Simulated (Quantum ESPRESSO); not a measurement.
# CoTe2 (Mattagamite): which magnetic order is lowest

Wanted: the moments of CoTe2 (Mattagamite) and the energy of each order that was tried.

Calculated with Quantum ESPRESSO 7.5; PBEsol; plane waves with GBRV 1.5 PBEsol potentials, no spin-orbit coupling.

The database entry behind the starting cell is an old determination (1938), so it need not match the best structure at ambient conditions.

## 1. The starting structure

Symmetry: Pnnm, No. 58, orthorhombic system. Conventional cell: a = 5.301 Å, b = 6.298 Å, c = 3.882 Å, α = 90.00°, β = 90.00°, γ = 90.00°. Co has 6 Te at 2.55 to 2.60 Å nearest. Te has 3 Co at 2.55 to 2.60 Å and 1 Te at 2.92 Å nearest. Farther neighbours and most contacts between anions are not listed.

As a file:

```cif
data_structure
_symmetry_space_group_name_H-M 'P 1'
_symmetry_Int_Tables_number 1
_cell_length_a 5.3010
_cell_length_b 6.2980
_cell_length_c 3.8820
_cell_angle_alpha 90.000
_cell_angle_beta 90.000
_cell_angle_gamma 90.000
_cell_volume 129.60
loop_
_atom_site_label
_atom_site_type_symbol
_atom_site_fract_x
_atom_site_fract_y
_atom_site_fract_z
_atom_site_occupancy
Co1 Co 0.00000 0.00000 0.00000 1
Co2 Co 0.50000 0.50000 0.50000 1
Te3 Te 0.22000 0.36000 0.00000 1
Te4 Te 0.28000 0.86000 0.50000 1
Te5 Te 0.78000 0.64000 0.00000 1
Te6 Te 0.72000 0.14000 0.50000 1
```

The cell comes from the Crystallography Open Database.

## 2. Run 1, typed as ferro ++

The signs are those of the starting moments on the seeded atoms, the atoms that are given a moment.

The input, pw.in:

```
&CONTROL
  calculation = 'scf'
  prefix = 'pwscf'
  outdir = './tmp'
  pseudo_dir = './pseudo'
  disk_io = 'nowf'
/
&SYSTEM
  ibrav = 0
  nat = 6
  ntyp = 2
  ecutwfc = 40
  ecutrho = 280
  nbnd = 42
  occupations = 'smearing'
  smearing = 'fd'
  degauss = 0.00367493
  nspin = 2
  starting_magnetization(1) = 0.1765
  starting_magnetization(2) = 0
/
&ELECTRONS
  conv_thr = 1.2d-08
  electron_maxstep = 150
  mixing_beta = 0.3
/
ATOMIC_SPECIES
Co     58.9332 co_pbesol_v1.2.uspp.F.UPF
Te    127.6000 te_pbesol_v1.uspp.F.UPF
CELL_PARAMETERS angstrom
   5.3010000000    0.0000000000    0.0000000000
   0.0000000000    6.2980000000    0.0000000000
   0.0000000000    0.0000000000    3.8820000000
ATOMIC_POSITIONS crystal
Co      0.0000000000    0.0000000000    0.0000000000
Co      0.5000000000    0.5000000000    0.5000000000
Te      0.2200000000    0.3600000000    0.0000000000
Te      0.2800000000    0.8600000000    0.5000000000
Te      0.7800000000    0.6400000000    0.0000000000
Te      0.7200000000    0.1400000000    0.5000000000
K_POINTS automatic
6 6 6 0 0 0
```

Command:

```bash
$ OMP_NUM_THREADS=1 mpirun -n 4 pw.x -nk 4 -in pw.in > pw.out
```

Log:

```text
Program PWSCF v.7.5 starts

     Message from routine setup:
     using ibrav=0 with symmetry is DISCOURAGED, use correct ibrav instead

     K-points division:     npool     =       4
     Subspace diagonalization in iterative solution of the eigenvalue problem:

     G-vector sticks info
     --------------------
     sticks:   dense  smooth     PW     G-vecs:    dense   smooth      PW
     Sum        2655    1519    453                69181    29823    4873

     Using Slab Decomposition

     bravais-lattice index     =            0
     lattice parameter (alat)  =      10.0174  a.u.
     unit-cell volume          =     874.6063 (a.u.)^3
     number of atoms/cell      =            6
     number of atomic types    =            2
     number of electrons       =        58.00
     number of Kohn-Sham states=           42
     kinetic-energy cutoff     =      40.0000  Ry
     charge density cutoff     =     280.0000  Ry
     scf convergence threshold =      1.2E-08
     mixing beta               =       0.3000
     number of iterations used =            8  plain     mixing
     Exchange-correlation= SLA  PW   PSX  PSC
                           (   1   4  10   8   0   0   0)

     celldm(1)=  10.017438  celldm(2)=   0.000000  celldm(3)=   0.000000
     celldm(4)=   0.000000  celldm(5)=   0.000000  celldm(6)=   0.000000

     crystal axes: (cart. coord. in units of alat)
               a(1) = (   1.000000   0.000000   0.000000 )
               a(2) = (   0.000000   1.188078   0.000000 )
               a(3) = (   0.000000   0.000000   0.732315 )

     reciprocal axes: (cart. coord. in units 2 pi/alat)
               b(1) = (  1.000000  0.000000  0.000000 )
               b(2) = (  0.000000  0.841696  0.000000 )
               b(3) = (  0.000000  0.000000  1.365533 )

     PseudoPot. # 1 for Co read from file:
     co_pbesol_v1.2.uspp.F.UPF
     Pseudo is Ultrasoft + core correction, Zval = 17.0
     Generated by new atomic code, or converted to UPF format
     Using radial grid of  863 points,  6 beta functions with:
                l(1) =   0
                l(2) =   0
                l(3) =   1
                l(4) =   1
                l(5) =   2
                l(6) =   2
     Q(r) pseudized with  8 coefficients,  rinner =    1.200   1.200   1.200
                                                       1.200   1.200

     PseudoPot. # 2 for Te read from file:
     te_pbesol_v1.uspp.F.UPF
     Pseudo is Ultrasoft + core correction, Zval =  6.0
     Generated by new atomic code, or converted to UPF format
     Using radial grid of  891 points,  5 beta functions with:
                l(1) =   0
                l(2) =   0
                l(3) =   1
                l(4) =   1
                l(5) =   2
     Q(r) pseudized with  6 coefficients,  rinner =    1.800   1.800   1.800
                                                       1.800   1.800

     atomic species   valence    mass     pseudopotential
     Co               17.00    58.93320     Co( 1.00)
     Te                6.00   127.60000     Te( 1.00)

     Starting magnetic structure
     atomic species   magnetization
     Co              0.176
     Te              0.000

      8 Sym. Ops., with inversion, found ( 4 have fractional translation)

   Cartesian axes

     site n.     atom                  positions (alat units)
         1        Co     tau(   1) = (   0.0000000   0.0000000   0.0000000  )
         2        Co     tau(   2) = (   0.5000000   0.5940389   0.3661573  )
         3        Te     tau(   3) = (   0.2200000   0.4277080   0.0000000  )
         4        Te     tau(   4) = (   0.2800000   1.0217468   0.3661573  )
         5        Te     tau(   5) = (   0.7800000   0.7603697   0.0000000  )
         6        Te     tau(   6) = (   0.7200000   0.1663309   0.3661573  )

     number of k points=    64  Fermi-Dirac smearing, width (Ry)=  0.0037
                       cart. coord. in units 2pi/alat
        k(    1) = (   0.0000000   0.0000000   0.0000000), wk =   0.0046296
        k(    2) = (   0.0000000   0.0000000   0.2275889), wk =   0.0092593
        k(    3) = (   0.0000000   0.0000000   0.4551777), wk =   0.0092593
        k(    4) = (   0.0000000   0.0000000  -0.6827666), wk =   0.0046296
        k(    5) = (   0.0000000   0.1402826   0.0000000), wk =   0.0092593
        [... 59 further k-points ...]

     Dense  grid:    69181 G-vectors     FFT dimensions: (  54,  64,  40)

     Smooth grid:    29823 G-vectors     FFT dimensions: (  48,  48,  30)

     Check: negative core charge=   -0.000006
     Generating pointlists ...
     new r_m :   0.1984 (alat units)  1.9875 (a.u.) for type    1
     new r_m :   0.1984 (alat units)  1.9875 (a.u.) for type    2

     Initial potential from superposition of free atoms

     starting charge      55.9992, renormalised to      58.0000
     Starting wfcs are   42 randomized atomic wfcs

     Self-consistent Calculation

     iteration #  1     ecut=    40.00 Ry     beta= 0.30
     Davidson diagonalization with overlap
     ethr =  1.00E-02,  avg # of iterations =  5.1

     total energy              =    -694.91796163 Ry
     estimated scf accuracy    <      19.36038032 Ry

     total magnetization       =     4.70 Bohr mag/cell
     absolute magnetization    =     5.01 Bohr mag/cell

     iteration #  2     ecut=    40.00 Ry     beta= 0.30
     Davidson diagonalization with overlap
     ethr =  1.00E-02,  avg # of iterations =  3.0

     total energy              =    -701.50842942 Ry
     estimated scf accuracy    <      27.67802398 Ry

     total magnetization       =     0.27 Bohr mag/cell
     absolute magnetization    =     0.36 Bohr mag/cell

     iteration #  3     ecut=    40.00 Ry     beta= 0.30
     Davidson diagonalization with overlap
     ethr =  1.00E-02,  avg # of iterations =  2.0

     total energy              =    -702.17379329 Ry
     estimated scf accuracy    <       4.91594708 Ry

     total magnetization       =     0.80 Bohr mag/cell
     absolute magnetization    =     1.25 Bohr mag/cell

     [... further iterations left out ...]

     iteration # 19     ecut=    40.00 Ry     beta= 0.30
     Davidson diagonalization with overlap
     ethr =  2.68E-09,  avg # of iterations =  2.3

     total energy              =    -702.36385078 Ry
     estimated scf accuracy    <       0.00000036 Ry

     total magnetization       =     0.66 Bohr mag/cell
     absolute magnetization    =     0.75 Bohr mag/cell

     iteration # 20     ecut=    40.00 Ry     beta= 0.30
     Davidson diagonalization with overlap
     ethr =  6.14E-10,  avg # of iterations =  3.5

     total energy              =    -702.36384872 Ry
     estimated scf accuracy    <       0.00000007 Ry

     total magnetization       =     0.64 Bohr mag/cell
     absolute magnetization    =     0.73 Bohr mag/cell

     iteration # 21     ecut=    40.00 Ry     beta= 0.30
     Davidson diagonalization with overlap
     ethr =  1.16E-10,  avg # of iterations =  4.6

     total energy              =    -702.36385273 Ry
     estimated scf accuracy    <       0.00000002 Ry

     total magnetization       =     0.62 Bohr mag/cell
     absolute magnetization    =     0.71 Bohr mag/cell

     iteration # 22     ecut=    40.00 Ry     beta= 0.30
     Davidson diagonalization with overlap
     ethr =  2.76E-11,  avg # of iterations =  4.6

     Magnetic moment per site  (integrated on atomic sphere of radius R)
     atom   1 (R=0.198)  charge= 15.7814  magn=  0.3093
     atom   2 (R=0.198)  charge= 15.7814  magn=  0.3093
     atom   3 (R=0.198)  charge=  2.7097  magn=  0.0037
     atom   4 (R=0.198)  charge=  2.7097  magn=  0.0037
     atom   5 (R=0.198)  charge=  2.7097  magn=  0.0037
     atom   6 (R=0.198)  charge=  2.7097  magn=  0.0037

     End of self-consistent calculation

     Number of k-points >= 100: set verbosity='high' to print the bands.

     the Fermi energy is    10.5537 ev

!    total energy              =    -702.36385411 Ry
     estimated scf accuracy    <          1.4E-09 Ry
     smearing contrib. (-TS)   =      -0.00299900 Ry
     internal energy E=F+TS    =    -702.36085511 Ry

     The total energy is F=E-TS. E is the sum of the following terms:
     one-electron contribution =    -537.61447854 Ry
     hartree contribution      =     295.57026385 Ry
     xc contribution           =    -122.38720327 Ry
     ewald contribution        =    -337.92943714 Ry

     total magnetization       =     0.63 Bohr mag/cell
     absolute magnetization    =     0.72 Bohr mag/cell

     convergence has been achieved in  22 iterations

=------------------------------------------------------------------------------=
   JOB DONE.
=------------------------------------------------------------------------------=
```

Elapsed: 100 s, on 4 MPI ranks of Intel Xeon 6975P-C (Granite Rapids), shared host; peak memory 0.98 GiB.

Spin moment in the atom's sphere by atom:

| atom | spin moment in the atom's sphere (μB) |
| --- | --- |
| Co1 | 0.309 |
| Co2 | 0.309 |
| Te3 | 0.004 |
| Te4 | 0.004 |
| Te5 | 0.004 |
| Te6 | 0.004 |

Numbers from this step:

```
smearing term TS       : 0.04080 eV
magnetization          : 0.63 μB
absolute magnetization : 0.722 μB
final state            : ferromagnetic
```

[end of part 1 of 2]

[Logs and program files are shortened in this print: banners, set-up blocks, solver, clock and traceback lines can be left out without a mark of their own.]

[Logs are printed without paths, hosts, clocks, repeated set-up lines and the standing remarks that a program may print on its own settings, such as how far it seeks lower states.]

[Hosts, paths, dates, database ids (printed as entryN), source tags and the programs' standing remarks are cut or masked in the printed files.]

[Where a cell is said to come from a database of computed structures, the database is the Materials Project.]
